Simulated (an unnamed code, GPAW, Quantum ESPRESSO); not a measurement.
# The (100) face of LiPb (slab Li4Pb3): surface electronic structure, part 5 of 9

How far below the vacuum do the levels of the (100) face of LiPb (slab Li4Pb3) lie, and where along the normal do they sit?

unnamed code, Quantum ESPRESSO 7.5 and GPAW 26.7.0; DFT, PBEsol, plane-wave PAW, default files, scalar-relativistic (the session's first sound run).

So far, work function, upper face (eV): step 2 (relaxing the atoms, PBEsol) 2.9; step 3 (layer-resolved bands, DOS and potential, PBEsol) 2.84; step 4 (with spin–orbit coupling, PBEsol spin-orbit) 2.73; step 5 (with LDA) 2.93; step 7 (Quantum ESPRESSO: planar potential) 2.84.

### 8. Projected DOS and spectra

Level of this step: DFT, PBEsol, plane waves, ultrasoft GBRV pseudopotentials, scalar-relativistic (Quantum ESPRESSO).

projwfc.x splits the states by atom and shell, which the spectra need, since each shell has its own cross section.

File projwfc.in:

```
&projwfc
  prefix = 'pes'
  outdir = './tmp'
  filpdos = 'pes'
  ngauss = 0
  degauss = 0.01102
  DeltaE = 0.05
  Emin = -27.54
  Emax = 14.46
/
```

Launch:

```sh
> OMP_NUM_THREADS=1 mpirun -n 4 projwfc.x -in projwfc.in > projwfc.out
```

What it wrote:

```text
[banner, memory and clock lines left out]
Program PROJWFC v.7.5 starts

          URL

     ./tmp/pes.save/

     IMPORTANT: XC functional enforced from input :
     Exchange-correlation= PBESOL
                           (   1   4  10   8   0   0   0)
     Any further DFT definition will be discarded
     Please, verify this is what you really want

     Check: negative core charge=   -0.000007

     negative rho (up, down):  4.917E-02 0.000E+00

     Gaussian broadening (read from input): ngauss,degauss=   0    0.011020

     Calling projwave ....
     one sub-group per band group will be used

     linear algebra parallelized on   4 procs

  Problem Sizes
  natomwfc =           47
  nx       =           24
  nbnd     =           37
  nkstot   =           21
  npwx     =         2195
  nkb      =           90

     Atomic states used for projection
     (read from pseudopotential files):

     state #   1: atom   1 (Li ), wfc  1 (l=0 m= 1)
     state #   2: atom   1 (Li ), wfc  2 (l=0 m= 1)
     state #   3: atom   1 (Li ), wfc  3 (l=1 m= 1)
     state #   4: atom   1 (Li ), wfc  3 (l=1 m= 2)
     state #   5: atom   1 (Li ), wfc  3 (l=1 m= 3)
     state #   6: atom   2 (Pb ), wfc  1 (l=2 m= 1)
     state #   7: atom   2 (Pb ), wfc  1 (l=2 m= 2)
     state #   8: atom   2 (Pb ), wfc  1 (l=2 m= 3)
     state #   9: atom   2 (Pb ), wfc  1 (l=2 m= 4)
     state #  10: atom   2 (Pb ), wfc  1 (l=2 m= 5)
     state #  11: atom   2 (Pb ), wfc  2 (l=0 m= 1)
     state #  12: atom   2 (Pb ), wfc  3 (l=1 m= 1)
     state #  13: atom   2 (Pb ), wfc  3 (l=1 m= 2)
     state #  14: atom   2 (Pb ), wfc  3 (l=1 m= 3)
     state #  15: atom   3 (Li ), wfc  1 (l=0 m= 1)
     state #  16: atom   3 (Li ), wfc  2 (l=0 m= 1)
     state #  17: atom   3 (Li ), wfc  3 (l=1 m= 1)
     state #  18: atom   3 (Li ), wfc  3 (l=1 m= 2)
     state #  19: atom   3 (Li ), wfc  3 (l=1 m= 3)
     state #  20: atom   4 (Pb ), wfc  1 (l=2 m= 1)
     state #  21: atom   4 (Pb ), wfc  1 (l=2 m= 2)
     state #  22: atom   4 (Pb ), wfc  1 (l=2 m= 3)
     state #  23: atom   4 (Pb ), wfc  1 (l=2 m= 4)
     state #  24: atom   4 (Pb ), wfc  1 (l=2 m= 5)
     state #  25: atom   4 (Pb ), wfc  2 (l=0 m= 1)
     state #  26: atom   4 (Pb ), wfc  3 (l=1 m= 1)
[...]
state #  29: atom   5 (Li ), wfc  1 (l=0 m= 1)
     state #  30: atom   5 (Li ), wfc  2 (l=0 m= 1)
     state #  31: atom   5 (Li ), wfc  3 (l=1 m= 1)
     state #  32: atom   5 (Li ), wfc  3 (l=1 m= 2)
     state #  33: atom   5 (Li ), wfc  3 (l=1 m= 3)
[...]
state #  35: atom   6 (Pb ), wfc  1 (l=2 m= 2)
     state #  36: atom   6 (Pb ), wfc  1 (l=2 m= 3)
     state #  37: atom   6 (Pb ), wfc  1 (l=2 m= 4)
     state #  38: atom   6 (Pb ), wfc  1 (l=2 m= 5)
     state #  39: atom   6 (Pb ), wfc  2 (l=0 m= 1)
     state #  40: atom   6 (Pb ), wfc  3 (l=1 m= 1)
     state #  41: atom   6 (Pb ), wfc  3 (l=1 m= 2)
     state #  42: atom   6 (Pb ), wfc  3 (l=1 m= 3)
     state #  43: atom   7 (Li ), wfc  1 (l=0 m= 1)
     state #  44: atom   7 (Li ), wfc  2 (l=0 m= 1)
     state #  45: atom   7 (Li ), wfc  3 (l=1 m= 1)
     state #  46: atom   7 (Li ), wfc  3 (l=1 m= 2)
     state #  47: atom   7 (Li ), wfc  3 (l=1 m= 3)

 k =   0.0000000000  0.0000000000  0.0000000000
==== e(   1) =   -44.10505 eV ====
     psi = 0.492*[#   1]+0.492*[#  43]+0.004*[#  12]+0.004*[#  40]+0.002*[#  17]
          +0.002*[#  31]+0.001*[#  16]+0.001*[#  30]
    |psi|^2 = 1.000
==== e(   2) =   -44.10505 eV ====
     psi = 0.491*[#   1]+0.491*[#  43]+0.004*[#  12]+0.004*[#  40]+0.003*[#  17]
          +0.003*[#  31]
    |psi|^2 = 1.000
==== e(   3) =   -43.47928 eV ====
     psi = 0.491*[#  15]+0.491*[#  29]+0.003*[#  12]+0.003*[#  40]+0.002*[#   3]
          +0.002*[#  45]+0.002*[#  17]+0.002*[#  31]+0.001*[#   2]+0.001*[#  44]

    |psi|^2 = 1.000
==== e(   4) =   -43.47864 eV ====
     psi = 0.487*[#  15]+0.487*[#  29]+0.012*[#  26]+0.003*[#  12]+0.003*[#  40]
          +0.001*[#   3]+0.001*[#  45]+0.001*[#  17]+0.001*[#  31]
    |psi|^2 = 1.000
==== e(   5) =   -14.35836 eV ====
     psi = 0.992*[#  23]+0.004*[#   9]+0.004*[#  37]
    |psi|^2 = 1.000
==== e(   6) =   -14.31194 eV ====
     psi = 0.769*[#  20]+0.114*[#   6]+0.114*[#  34]
    |psi|^2 = 1.000
==== e(   7) =   -14.28916 eV ====
     psi = 0.500*[#   9]+0.500*[#  37]
    |psi|^2 = 1.000
==== e(   8) =   -14.28864 eV ====
     psi = 0.496*[#   9]+0.496*[#  37]+0.007*[#  23]
    |psi|^2 = 1.000
==== e(   9) =   -14.17722 eV ====
     psi = 0.461*[#  21]+0.461*[#  22]+0.019*[#   7]+0.019*[#   8]+0.019*[#  35]
          +0.019*[#  36]
    |psi|^2 = 1.000
==== e(  10) =   -14.17722 eV ====
     psi = 0.461*[#  21]+0.461*[#  22]+0.019*[#   7]+0.019*[#   8]+0.019*[#  35]
          +0.019*[#  36]
    |psi|^2 = 1.000
==== e(  11) =   -14.15233 eV ====
     psi = 0.496*[#   6]+0.496*[#  34]+0.002*[#   3]+0.002*[#  45]+0.001*[#  26]

    |psi|^2 = 1.000
==== e(  12) =   -14.11804 eV ====
     psi = 0.998*[#  24]+0.001*[#  10]+0.001*[#  38]
    |psi|^2 = 1.000
==== e(  13) =   -14.10604 eV ====
     psi = 0.382*[#   6]+0.382*[#  34]+0.223*[#  20]+0.004*[#  17]+0.004*[#  31]
          +0.002*[#   3]+0.002*[#  45]
    |psi|^2 = 1.000
==== e(  14) =   -14.06705 eV ====
     psi = 0.249*[#   7]+0.249*[#   8]+0.249*[#  35]+0.249*[#  36]
    |psi|^2 = 1.000
==== e(  15) =   -14.06705 eV ====
     psi = 0.249*[#   7]+0.249*[#   8]+0.249*[#  35]+0.249*[#  36]
    |psi|^2 = 1.000
==== e(  16) =   -14.05791 eV ====
     psi = 0.231*[#   7]+0.231*[#   8]+0.231*[#  35]+0.231*[#  36]+0.038*[#  21]
          +0.038*[#  22]
    |psi|^2 = 1.000
[...]
psi = 0.231*[#   7]+0.231*[#   8]+0.231*[#  35]+0.231*[#  36]+0.038*[#  21]
          +0.038*[#  22]
[...]
psi = 0.500*[#  10]+0.500*[#  38]
[...]
psi = 0.499*[#  10]+0.499*[#  38]+0.002*[#  24]
[...]
psi = 0.256*[#  25]+0.160*[#  16]+0.160*[#  30]+0.117*[#  11]+0.117*[#  39]
          +0.045*[#   2]+0.045*[#  44]+0.032*[#   3]+0.032*[#  45]+0.009*[#  17]
          +0.009*[#  31]+0.006*[#  12]+0.006*[#  40]+0.003*[#  15]+0.003*[#  29]

[...]
psi = 0.234*[#  11]+0.234*[#  39]+0.078*[#   2]+0.078*[#  44]+0.070*[#  17]
          +0.070*[#  31]+0.050*[#  16]+0.050*[#  30]+0.050*[#   3]+0.050*[#  45]
          +0.027*[#  26]+0.002*[#  15]+0.002*[#  29]+0.002*[#   1]+0.002*[#  43]
          +0.001*[#   6]+0.001*[#  34]
[...]
psi = 0.232*[#  25]+0.181*[#  17]+0.181*[#  31]+0.126*[#  11]+0.126*[#  39]
          +0.040*[#   2]+0.040*[#  44]+0.020*[#   3]+0.020*[#  45]+0.008*[#  12]
[...]
+0.001*[#  11]+0.001*[#  39]
[...]
k =   0.0000000000  0.3000000000  0.0000000000
[...]
+0.002*[#   6]+0.002*[#  34]
[...]
psi = 0.994*[#  24]+0.002*[#  10]+0.002*[#  38]
[...]
psi = 0.249*[#   7]+0.249*[#   8]+0.249*[#  35]+0.249*[#  36]
[...]
+0.049*[#  22]+0.001*[#   2]+0.001*[#  44]
[...]
psi = 0.499*[#  10]+0.499*[#  38]
[...]
psi = 0.497*[#  10]+0.497*[#  38]+0.004*[#  24]
[...]
psi = 0.378*[#   6]+0.378*[#  34]+0.119*[#   9]+0.119*[#  37]
[...]
psi = 0.250*[#   7]+0.250*[#   8]+0.250*[#  35]+0.250*[#  36]
[...]
+0.001*[#   1]+0.001*[#  43]
[...]
+0.002*[#  31]+0.001*[#   1]+0.001*[#  43]
[...]
+0.002*[#  17]+0.002*[#  31]+0.001*[#  23]
[...]
k =   0.0000000000  0.4000000000  0.0000000000
[...]
psi = 0.324*[#   9]+0.324*[#  37]+0.173*[#   6]+0.173*[#  34]
[...]
psi = 0.993*[#  24]+0.003*[#  10]+0.003*[#  38]
[...]
psi = 0.498*[#  10]+0.498*[#  38]
[...]
psi = 0.496*[#  10]+0.496*[#  38]+0.005*[#  24]
[...]
psi = 0.250*[#   7]+0.250*[#   8]+0.250*[#  35]+0.250*[#  36]
[...]
psi = 0.326*[#   6]+0.326*[#  34]+0.172*[#   9]+0.172*[#  37]
[...]
k =   0.0000000000 -0.5000000000  0.0000000000
[...]
psi = 0.309*[#   9]+0.309*[#  37]+0.189*[#   6]+0.189*[#  34]
[...]
psi = 0.992*[#  24]+0.003*[#  10]+0.003*[#  38]
[...]
psi = 0.498*[#  10]+0.498*[#  38]
[...]
psi = 0.496*[#  10]+0.496*[#  38]+0.006*[#  24]
[...]
psi = 0.250*[#   7]+0.250*[#   8]+0.250*[#  35]+0.250*[#  36]
[...]
k =   0.1000000000  0.1000000000  0.0000000000
[...]
psi = 0.992*[#  23]+0.003*[#   9]+0.003*[#  37]
[...]
psi = 0.767*[#  20]+0.115*[#   6]+0.115*[#  34]
[...]
psi = 0.499*[#   9]+0.499*[#  37]
[...]
psi = 0.496*[#   9]+0.496*[#  37]+0.007*[#  23]
[...]
psi = 0.996*[#  24]+0.001*[#  10]+0.001*[#  38]
[...]
psi = 0.497*[#  10]+0.497*[#  38]
[...]
k =   0.1000000000  0.2000000000  0.0000000000
[...]
psi = 0.995*[#  24]+0.002*[#  10]+0.002*[#  38]
[...]
k =   0.1000000000  0.3000000000  0.0000000000
[...]
psi = 0.497*[#  10]+0.497*[#  38]
[...]
psi = 0.496*[#  10]+0.496*[#  38]+0.004*[#  24]
[...]
psi = 0.249*[#   7]+0.249*[#   8]+0.249*[#  35]+0.249*[#  36]
[...]
k =   0.1000000000  0.4000000000  0.0000000000
[...]
psi = 0.992*[#  24]+0.003*[#  10]+0.003*[#  38]
[...]
psi = 0.497*[#  10]+0.497*[#  38]
[...]
psi = 0.495*[#  10]+0.495*[#  38]+0.005*[#  24]
[...]
psi = 0.249*[#   7]+0.249*[#   8]+0.249*[#  35]+0.249*[#  36]
[...]
psi = 0.317*[#   6]+0.317*[#  34]+0.180*[#   9]+0.180*[#  37]
[...]
[... cut ...]

     psi = 0.465*[#  10]+0.465*[#  38]+0.032*[#   6]+0.032*[#  34]
[...]
psi = 0.249*[#   7]+0.249*[#   8]+0.249*[#  35]+0.249*[#  36]
[...]
psi = 0.249*[#   7]+0.249*[#   8]+0.249*[#  35]+0.249*[#  36]
[...]
+0.004*[#  17]+0.004*[#  31]+0.003*[#  15]+0.003*[#  29]
[...]
+0.033*[#  32]+0.033*[#  33]+0.002*[#   9]+0.002*[#  37]
[...]
+0.006*[#   5]+0.006*[#  46]+0.006*[#  47]
[...]
k =   0.2000000000  0.3000000000  0.0000000000
[...]
+0.002*[#  19]+0.002*[#  32]+0.002*[#  33]
[...]
+0.001*[#  18]+0.001*[#  19]+0.001*[#  32]+0.001*[#  33]
[...]
+0.004*[#  37]+0.003*[#  24]
[...]
+0.024*[#  36]+0.001*[#  16]+0.001*[#  30]
[...]
+0.021*[#  36]
[...]
psi = 0.986*[#  24]+0.004*[#  23]+0.002*[#  10]+0.002*[#  38]
[...]
+0.001*[#   9]+0.001*[#  37]+0.001*[#  27]+0.001*[#  28]
[...]
+0.010*[#  34]
[...]
psi = 0.493*[#  10]+0.493*[#  38]+0.004*[#  24]+0.002*[#  20]
[...]
+0.085*[#  36]+0.035*[#  20]+0.011*[#   6]+0.011*[#  34]
[...]
+0.043*[#  22]+0.001*[#   6]+0.001*[#  34]
[...]
+0.001*[#  38]
[...]
+0.010*[#  23]
[...]
+0.002*[#  15]+0.002*[#  17]+0.002*[#  29]+0.002*[#  31]
[...]
+0.001*[#  29]+0.001*[#  43]
[...]
+0.001*[#  31]
[...]
+0.001*[#  17]+0.001*[#  31]+0.001*[#  23]
[...]
+0.014*[#  32]+0.014*[#  33]
[...]
+0.001*[#  20]
[...]
+0.001*[#   1]+0.001*[#   3]+0.001*[#  43]+0.001*[#  45]
[...]
+0.007*[#  47]+0.004*[#   3]+0.004*[#  45]
[...]
+0.009*[#  45]+0.008*[#  12]+0.008*[#  40]
[...]
+0.009*[#  33]
[...]
|psi|^2 = 0.985
==== e(  32) =     4.79479 eV ====
     psi = 0.263*[#   3]+0.263*[#  45]+0.069*[#  12]+0.069*[#  40]+0.053*[#   2]
[...]
+0.003*[#  31]+0.003*[#  16]+0.003*[#  30]
    |psi|^2 = 0.943
==== e(  33) =     5.67237 eV ====
     psi = 0.155*[#   3]+0.155*[#  45]+0.103*[#  12]+0.103*[#  40]+0.099*[#  26]
[...]
+0.005*[#  39]
    |psi|^2 = 0.888
==== e(  34) =     6.30213 eV ====
     psi = 0.089*[#  18]+0.089*[#  19]+0.089*[#  32]+0.089*[#  33]+0.070*[#   4]
[...]
+0.010*[#  12]+0.010*[#  40]+0.002*[#  17]+0.002*[#  31]
    |psi|^2 = 0.902
==== e(  35) =     6.56758 eV ====
     psi = 0.008*[#   2]+0.008*[#  44]+0.004*[#   4]+0.004*[#   5]+0.004*[#  46]
[...]
+0.001*[#  27]+0.001*[#  28]
    |psi|^2 = 0.068
==== e(  36) =     7.26644 eV ====
     psi = 0.114*[#   4]+0.114*[#   5]+0.114*[#  46]+0.114*[#  47]+0.066*[#   2]
          +0.066*[#  44]+0.031*[#  27]+0.031*[#  28]+0.026*[#  18]+0.026*[#  19]
          +0.026*[#  32]+0.026*[#  33]+0.019*[#  13]+0.019*[#  14]+0.019*[#  41]
          +0.019*[#  42]+0.018*[#  16]+0.018*[#  30]+0.010*[#  17]+0.010*[#  31]
          +0.007*[#  11]+0.007*[#  39]+0.001*[#  25]+0.001*[#   1]+0.001*[#   3]
          +0.001*[#  43]+0.001*[#  45]
    |psi|^2 = 0.912
==== e(  37) =     7.64563 eV ====
     psi = 0.029*[#  12]+0.029*[#  40]+0.028*[#  26]+0.014*[#   2]+0.014*[#  44]
          +0.011*[#   3]+0.011*[#  45]+0.011*[#  18]+0.011*[#  19]+0.011*[#  32]
          +0.011*[#  33]+0.001*[#  13]+0.001*[#  14]+0.001*[#  41]+0.001*[#  42]
          +0.001*[#  17]+0.001*[#  31]
    |psi|^2 = 0.191

 k =   0.2000000000  0.4000000000  0.0000000000
==== e(   1) =   -44.10363 eV ====
     psi = 0.492*[#   1]+0.492*[#  43]+0.001*[#   2]+0.001*[#  13]+0.001*[#  14]
          +0.001*[#  41]+0.001*[#  42]+0.001*[#  44]+0.001*[#   4]+0.001*[#   5]
          +0.001*[#  46]+0.001*[#  47]
    |psi|^2 = 1.000
==== e(   2) =   -44.10363 eV ====
     psi = 0.492*[#   1]+0.492*[#  43]+0.001*[#   2]+0.001*[#  13]+0.001*[#  14]
          +0.001*[#  41]+0.001*[#  42]+0.001*[#  44]+0.001*[#   4]+0.001*[#   5]
          +0.001*[#  46]+0.001*[#  47]
    |psi|
```

Hardware: 4 MPI ranks of Intel Xeon Platinum 8375C at 2.90GHz (Ice Lake), shared host.

This step gave:

* share of occupied states in no projected shell: 0.0012 of the occupied states in the window
* DOS at the Fermi level: 2.553 states/eV/cell

Simulated valence spectra by photon energy, shown to 13 eV, since a deeper line would dwarf them at some energies; the 100 % can be that line's tail at the edge; this run's widths, added to any smearing of the DOS itself: Gaussian 0.3 eV, Lorentzian 0.1 eV plus 0.08 an eV of depth. Table of intensity by binding energy, zero at the Fermi level; values in % of the maximum within 13 eV:

| binding energy (eV) | 21.2 eV | 150 eV | 400 eV | 1486.7 eV | 5414.7 eV |
| --- | --- | --- | --- | --- | --- |
| -1 | 2.02 | 5.61 | 5.71 | 5.16 | 5.93 |
| 0 | 37.2 | 27.5 | 28.5 | 19.4 | 32.5 |
| 1 | 84.5 | 56.7 | 60.4 | 39.4 | 70.3 |
| 2 | 99.9 | 62.7 | 63.9 | 42.3 | 74.7 |
| 3 | 69.8 | 46.3 | 45.4 | 30.8 | 52.1 |
| 4 | 12.2 | 15.9 | 16.0 | 13.0 | 17.1 |
| 5 | 3.11 | 13.2 | 13.9 | 12.1 | 14.3 |
| 6 | 4.65 | 20.6 | 23.5 | 18.1 | 24.4 |
| 7 | 12.8 | 41.7 | 51.0 | 33.9 | 53.6 |
| 8 | 21.2 | 62.8 | 76.9 | 49.4 | 80.7 |
| 9 | 20.2 | 63.2 | 73.1 | 49.5 | 75.6 |
| 10 | 10.3 | 49.3 | 52.3 | 41.7 | 52.8 |
| 11 | 2.69 | 46.6 | 47.4 | 44.9 | 47.6 |
| 12 | - | 63.4 | 63.7 | 62.9 | 63.7 |

Spectra as before, but with a recipe of its own (widths, and in some runs the light), which changes peak heights and what is resolved: Gaussian 0.3 eV, Lorentzian 0.1 eV plus 0.08 times the binding energy, unpolarised light, analyser at 60°, emission 45° from the normal, Fermi edge at 20 K; some photon energies differ too.

(Part 5 of 9 ends here.)

[Logs are printed without paths, hosts, clocks, repeated set-up lines and the standing remarks that a program may print on its own settings, such as how far it seeks lower states.]

[Hosts, paths, dates, database ids (printed as entryN), source tags and the programs' standing remarks are cut or masked in the printed files.]

[Maps of the electrostatic potential energy from the unnamed code leave out the sawtooth potential of an applied field or a dipole correction, so their vacuum need not be flat; work functions include it.]
